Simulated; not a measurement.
# Optical spectrum of MoI2O2 (model structure), level by level, part 2 of 2

How far do the settings move the optical read-outs of MoI2O2 (model structure)? The structure is a model built here, which may or may not match a known phase.

DFT, PBE, plane-wave PAW, default files, scalar-relativistic, independent-particle optical response without local fields.

So far. Step 4 (Spin-orbit coupling): The strongest peak goes from 1.31 to 1.33 eV, at 14 times the base run's time. Step 5 (Open boundary along the normal): The strongest peak stays at 1.31 eV, at 2.5 times the base run's time.

## 6. A changed input

In this try the input is made faulty on purpose, to show what that does.

The input, input.yaml:

```yaml
crystal:
  lattice:
    - [3.800933724, 0.0, 0.0]
    - [0.0, 3.8010304991, 0.0]
    - [0.0, 0.0, 20.48]
  atoms:
    - { symbol: I, position: [0.0, 0.0, 0.6337384332] }
    - { symbol: I, position: [0.0, 0.0, 0.3662615668] }
    - { symbol: Mo, position: [0.0, 0.0, 0.5] }
    - { symbol: O, position: [0.5, 0.0, 0.5] }
    - { symbol: O, position: [0.0, 0.5, 0.5] }
kpoints:
  mp_grid: { grid: [9, 9, 1] }
scf:
  occupations: { method: fermi_dirac, width: 0.1 }
  max_iter: 60
hamiltonian:
  xc: pbe
  pseudopotentials: { kind: paw }
output:
  optics:
    e_range: [0, 10]
    de: 0.05
    sigma: 0.05
    drude_damping: 0.05
    nscf_kmesh: { grid: [5, 5, 1] }
    bands: { spectra_wanted_up_to: 10 }
    kdotp_interpolation: "off"
```

Started as:

```bash
dft run input.yaml --threads 4 --pin off --max-ram 8192MiB --backend cpu --events-out ev --progress --plain --runs-dir out
```

Numbers of over 12 decimals in the logs are rounded to 6 here.

The log of the run:

```text
Warning: 8 symmetry operations that the atoms keep within the bar at which the run's group was sought (crystal.symmetry.tolerance 1.0e-5, or twice it) were not taken beside the 8 unitary ones that the detection took (of a slab, those that keep its plane). If the more symmetric cell is meant, write the vectors of crystal.lattice to more decimals, or, with the positions in fractional coordinates, give it by lengths and [...]
[...]
Crystal: 5 atoms, lattice volume = 295.884 Å³
Basis set: ecut = 420 eV, 5813 PW (Γ)
Bands: 36, of which v1, the nominal top of the filled ones, is band 30 counted from 1 (29 counted from 0)
Symmetry: 8 space group operations
[...]
k-points: 25 of 81
[...]
SCF iter   1: F=—  HF=-21117.478936 eV  |F-HF|=—  |Δ(HF+E_count)|=         —  Δρ=5.20e-3  dr2=4.03e-1  ethr=1.77e-3  ⟨swp⟩=8.3  Hψ=4114  notcnv=0
[...]
SCF iter  12: F=-21117.449866 eV  HF=-21117.449866 eV  |F-HF|=1.09e-11  |Δ(HF+E_count)|=  4.73e-11  Δρ=2.76e-8  dr2=1.45e-12  ethr=1.00e-12  ⟨swp⟩=5.4  Hψ=2718  notcnv=0
SCF 1 converged in 12 iterations: F = -21117.449866 eV  dr2 = 1.45e-12
[...]
NSCF: frozen V_eff on 9 k-points
WARN: output.optics: on 4 of the rows wanted, those up to 10.000 eV, the energy-loss function is not bounded in the bands left out, and is left empty along some axis. In full: what the bands over the 76 summed would add to eps1, eps2 and the energy-loss function is held between a lower and an upper bound (14 Lanczos steps). eps1, eps2 and their loss function (loss_summed_bands) are given on every row as the summed ba [...]
SCF converged after 12 iterations
Free energy (F): -21117.449866 eV
[...]
Internal energy: -21117.403981 eV  (E = F + TS)
E sigma→0 (E₀):  -21117.426923 eV
Entropy (-TS):   -0.045884 eV (-9.177 meV/atom)
Fermi energy:    -0.374199 eV
[...]
--- Band table (eV; the first three rows and the last of 25) ---
  k-point 0: bands = [... 26 lower, -1.9829, -1.9597, -1.1254, -0.6353, -0.6351, 0.1088, 0.1090, 1.5392, ... 2 higher]
  k-point 1: bands = [... 26 lower, -1.9646, -1.4226, -1.0765, -0.6543, -0.5197, -0.0726, 0.1352, 1.6368, ... 2 higher]
  k-point 2: bands = [... 26 lower, -1.9571, -1.9181, -1.6091, -0.5159, 0.2048, 0.3764, 0.4217, 1.7787, ... 2 higher]
  k-point 24: bands = [... 26 lower, -2.4114, -2.3615, -2.0681, -1.7132, 1.8411, 1.8542, 2.9825, 3.0065, ... 2 higher]
```

The job ended after 16 s (4 threads of Arm Neoverse V2, shared host; peak memory 0.71 GiB; 57 s of CPU time).

Reading the cycles: dr2 is the Hartree energy of the density residual (eV), the measure of convergence; HF is the Harris–Foulkes estimate of the energy, which meets the free energy F at convergence.

The run finished. A setting was moved off its sound value on purpose, so it serves as a test and not as the result.

The fault put into the input: a coarse mesh summed at its points with narrow lines (output.optics.kdotp_interpolation = "off", output.optics.nscf_kmesh.grid = [5, 5, 1] and output.optics.sigma = 0.05).

The base run's input doesn't have this fault.

The absorbance of the free sheet has structure finer than the step of the table below, so its rows give means over 0.5 eV, whole bins alone (the curve runs from 0.3 to 10 eV). Peaks (eV: height): sound run 1.30: 29.9, 8.30: 18.0; this run 1.50: 37.8, 1.70: 31.2, 3.50: 24.7, 7.60: 32.2, 8.25: 36.5, 8.60: 28.9, 8.90: 24.0.

The runs together. Absorbance of the free sheet against photon energy; means over each step:

```
photon energy (eV)  sound run (%)  this run (%)
               1.0           4.35         0.147
               1.5           18.3          17.5
               2.0           4.53          2.54
               2.5           3.33          2.92
               3.0           3.13         0.824
               3.5           3.41          6.59
               4.0           4.03          1.14
               4.5           5.18          5.81
               5.0           2.93          4.67
               5.5           4.41          7.83
               6.0           4.97          2.37
               6.5           4.14          3.33
               7.0           5.66          7.00
               7.5           10.1          14.8
               8.0           15.7          10.1
               8.5           16.7          12.5
               9.0           15.5          9.58
               9.5           16.6          13.8
```

## 7. Functional r2SCAN

r2SCAN is a meta-GGA; through the kinetic-energy density it tends to open gaps somewhat over a GGA.

This step: DFT, r2SCAN, plane-wave PAW, default files, scalar-relativistic, independent-particle optical response without local fields.

input.yaml, the sections that differ from step 6:

```yaml
scf:
  occupations: { method: fermi_dirac, width: 0.1 }
hamiltonian:
  xc: r2scan
  pseudopotentials: { kind: paw }
output:
  optics:
    e_range: [0, 10]
    de: 0.05
    sigma: 0.1
    drude_damping: 0.05
    nscf_kmesh: { grid: [14, 14, 1] }
    bands: { spectra_wanted_up_to: 10 }
# crystal, kpoints: as in step 6
```

The log of the run:

```text
[...]
Crystal: 5 atoms, lattice volume = 295.884 Å³
Basis set: ecut = 500 eV, 7475 PW (Γ), exchange–correlation on 120×120×600 points (64 copies of the dense FFT grid, shifted against one another)
Bands: 36, of which v1, the nominal top of the filled ones, is band 30 counted from 1 (29 counted from 0)
[...]
k-points: 25 of 81
[...]
SCF 1 converged in 12 iterations: F = -21161.606858 eV  dr2 = 8.61e-12
[...]
SCF converged after 12 iterations
Free energy (F): -21161.606858 eV
[...]
Fermi energy:    -0.605498 eV
[...]
(head of the table of spectra)
# intraband_term = drude
# n_periodic_directions = 2
[...]
# eps1_interband_at_0_completed(xx yy zz) = 13.415873 13.415935 9.818508
# k_sum = mesh_cells
# eps2_relative_error = 0.0025
# drude_weight_relative_error = 0.0083
# eps1_interband_at_0_relative_error = 0.0058
# f_sum_interband_n_eff(xx yy zz) = 30.204418 30.204508 29.090064
# f_sum_interband_n_eff_momentum_only(xx yy zz) = 22.455971 22.456052 22.036376
# fermi_ev = -0.604985
# fermi_mp_grid = 14 14 1
# fermi_mp_shift = 0 0 0
# occupation_method = fermi_dirac
# smearing_width_ev = 1e-1
# drude_damping_ev = 5e-2
[...]
# drude_plasma_energy_ev(xx yy zz) = 1.558195 1.557817 0.000000
# f_sum_intraband_n_eff(xx yy zz) = 0.521015 0.520763 0.000000
# f_sum_n_eff(xx yy zz) = 30.725433 30.725271 29.090064 of n_electrons = 60.000000
```

It took 3.6 min on 4 threads; peak memory 3 GiB; 14 min of CPU time.

This step gave:

| Item | Value |
| --- | --- |
| strongest absorbance peak | 1.416 eV |
| peak absorbance | 29.97 % |
| bands summed | 76 |
| spectra valid up to | 17.07 eV |
| program's estimate of the k-sum error in Im epsilon | 0.25 % |
| electrons in the f-sum | 30.73 |

The absorbance of the free sheet has structure finer than the step of the table below, so its rows give means over 0.25 eV, whole bins alone (the curve runs from 0.3 to 10 eV). Peaks (eV: height): base run 1.300: 29.9, 8.300: 18.0; functional r2SCAN 1.400: 29.7, 8.750: 18.3.

The runs together. Absorbance of the free sheet against photon energy; means over each step:

```
photon energy (eV)  base run (%)  functional r2SCAN (%)
              0.50         0.810                  0.720
              0.75         0.381                  0.347
              1.00          1.06                  0.242
              1.25          21.6                   10.9
              1.50          17.8                   24.0
              1.75          8.13                   11.1
              2.00          4.19                   5.52
              2.25          3.20                   3.03
              2.50          3.38                   3.25
              2.75          3.17                   2.90
              3.00          3.12                   2.93
              3.25          3.21                   2.99
              3.50          3.42                   3.19
              3.75          3.58                   3.41
              4.00          3.97                   3.59
              4.25          4.90                   3.99
              4.50          5.45                   4.80
              4.75          3.94                   5.30
              5.00          2.78                   4.54
              5.25          2.92                   2.68
              5.50          4.22                   2.16
              5.75          5.88                   3.24
              6.00          4.87                   5.71
              6.25          4.54                   5.20
              6.50          4.14                   4.56
              6.75          3.66                   4.40
              7.00          5.00                   4.03
              7.25          9.77                   3.57
              7.50          9.81                   5.68
              7.75          11.3                   9.94
              8.00          16.6                   8.90
              8.25          17.6                   9.93
              8.50          16.8                   16.3
              8.75          15.4                   17.9
              9.00          15.9                   16.8
              9.25          15.8                   15.8
              9.50          16.8                   15.5
              9.75          16.5                   15.2
```

The strongest peak goes from 1.31 to 1.42 eV, at 2.4 times the base run's time.

## 8. Functional PBEsol

The cell stays as it is, so only the potential changes with the functional.

This step: DFT, PBEsol, plane-wave PAW, default files, scalar-relativistic, independent-particle optical response without local fields.

Changes to input.yaml since step 7:

```diff
@@ -16,3 +16,3 @@
 hamiltonian:
-  xc: r2scan
+  xc: pbesol
   pseudopotentials: { kind: paw }
```

The log of the run:

```text
[...]
Crystal: 5 atoms, lattice volume = 295.884 Å³
Basis set: ecut = 420 eV, 5813 PW (Γ)
Bands: 36, of which v1, the nominal top of the filled ones, is band 30 counted from 1 (29 counted from 0)
[...]
k-points: 25 of 81
[...]
SCF 1 converged in 12 iterations: F = -20884.340074 eV  dr2 = 7.19e-13
[...]
SCF converged after 12 iterations
Free energy (F): -20884.340074 eV
[...]
Fermi energy:    -0.444834 eV
[...]
(head of the table of spectra)
# intraband_term = drude
# n_periodic_directions = 2
[...]
# eps1_interband_at_0_completed(xx yy zz) = 17.049438 17.048610 10.474194
# k_sum = mesh_cells
# eps2_relative_error = 0.0024
# drude_weight_relative_error = 0.0083
# eps1_interband_at_0_relative_error = 0.0055
# f_sum_interband_n_eff(xx yy zz) = 29.335583 29.335694 28.273783
# f_sum_interband_n_eff_momentum_only(xx yy zz) = 23.925449 23.925552 23.512978
# fermi_ev = -0.440790
# fermi_mp_grid = 14 14 1
# fermi_mp_shift = 0 0 0
# occupation_method = fermi_dirac
# smearing_width_ev = 1e-1
# drude_damping_ev = 5e-2
[...]
# drude_plasma_energy_ev(xx yy zz) = 1.645005 1.644646 0.000000
# f_sum_intraband_n_eff(xx yy zz) = 0.580686 0.580433 0.000000
# f_sum_n_eff(xx yy zz) = 29.916269 29.916127 28.273783 of n_electrons = 60.000000
```

Run time: 1.9 min. Hardware: 4 threads; peak memory 2.1 GiB; 7.1 min of CPU time.

Read-outs, printed or worked out from the files:

* strongest absorbance peak: 1.311 eV
* peak absorbance: 30.21 %
* bands summed: 77
* spectra valid up to: 16.70 eV
* program's estimate of the k-sum error in Im epsilon: 0.24 %
* electrons in the f-sum: 29.92

The absorbance of the free sheet has structure finer than the step of the table below, so its rows give means over 0.25 eV, whole bins alone (the curve runs from 0.3 to 10 eV). Peaks (eV: height): base run 1.300: 29.9, 8.300: 18.0; functional PBEsol 1.300: 30.1, 8.200: 17.9.

The runs together. The absorbance of the free sheet by photon energy; means over each step:

```
photon energy (eV)  base run (%)  functional PBEsol (%)
              0.50         0.810                  0.849
              0.75         0.381                  0.397
              1.00          1.06                   1.09
              1.25          21.6                   21.8
              1.50          17.8                   17.9
              1.75          8.13                   8.24
              2.00          4.19                   4.30
              2.25          3.20                   3.23
              2.50          3.38                   3.51
              2.75          3.17                   3.25
              3.00          3.12                   3.17
              3.25          3.21                   3.23
              3.50          3.42                   3.43
              3.75          3.58                   3.59
              4.00          3.97                   3.95
              4.25          4.90                   4.86
              4.50          5.45                   5.54
              4.75          3.94                   3.90
              5.00          2.78                   2.74
              5.25          2.92                   3.00
              5.50          4.22                   4.22
              5.75          5.88                   6.08
              6.00          4.87                   5.22
              6.25          4.54                   4.83
              6.50          4.14                   4.52
              6.75          3.66                   4.28
              7.00          5.00                   5.94
              7.25          9.77                   9.75
              7.50          9.81                   10.0
              7.75          11.3                   12.5
              8.00          16.6                   17.1
              8.25          17.6                   17.5
              8.50          16.8                   16.4
              8.75          15.4                   15.4
              9.00          15.9                   14.9
              9.25          15.8                   15.3
              9.50          16.8                   16.6
              9.75          16.5                   16.4
```

The strongest peak stays at 1.31 eV, at 1.3 times the base run's time.

## 9. Cost and result

Missteps, static runs and runs along another axis are left out of this table.

Times are for 4 threads of Arm Neoverse V2, shared host. Results by setting:

| no. | run | strongest absorbance peak (eV) | time | memory (GiB) |
| --- | --- | --- | --- | --- |
| 1 | spectrum | 1.312 | 89 s | 2.1 |
| 2 | spin-orbit coupling | 1.327 | 20 min | 7.1 |
| 3 | open boundary along the normal | 1.312 | 3.7 min | 3.4 |
| 4 | functional r2SCAN | 1.416 | 3.6 min | 3.0 |
| 5 | functional PBEsol | 1.311 | 1.9 min | 2.1 |

## 10. Outcome

```
strongest absorbance peak : 1.31 eV
peak absorbance           : 30.0 %
```

In words: In the base run the highest peak of the absorbance, the carriers’ rise at the lowest energies apart, is 30.0 % of normally incident light, at 1.31 eV (E ∥ x, up to 10 eV). The carriers' damping of 0.05 eV is typed, not computed; it shapes the response at the lowest energies. The run has no spin polarisation; magnetic order or correlation, untested here, could change the spectrum. Spin-orbit coupling is left out of the base run although heavy atoms are present. In the base run the cell is 20.5 Å high, and the in-plane polarisability is (ε − 1) times that height over 4π; a run in another cell uses its own height. The Fermi-Dirac width of 0.1 eV acts as an electron temperature of 1200 K in the carriers' term.

[Logs are printed without paths, hosts, clocks, repeated set-up lines and the standing remarks that a program may print on its own settings, such as how far it seeks lower states.]

[Hosts, paths, dates, database ids (printed as entryN), source tags and the programs' standing remarks are cut or masked in the printed files.]
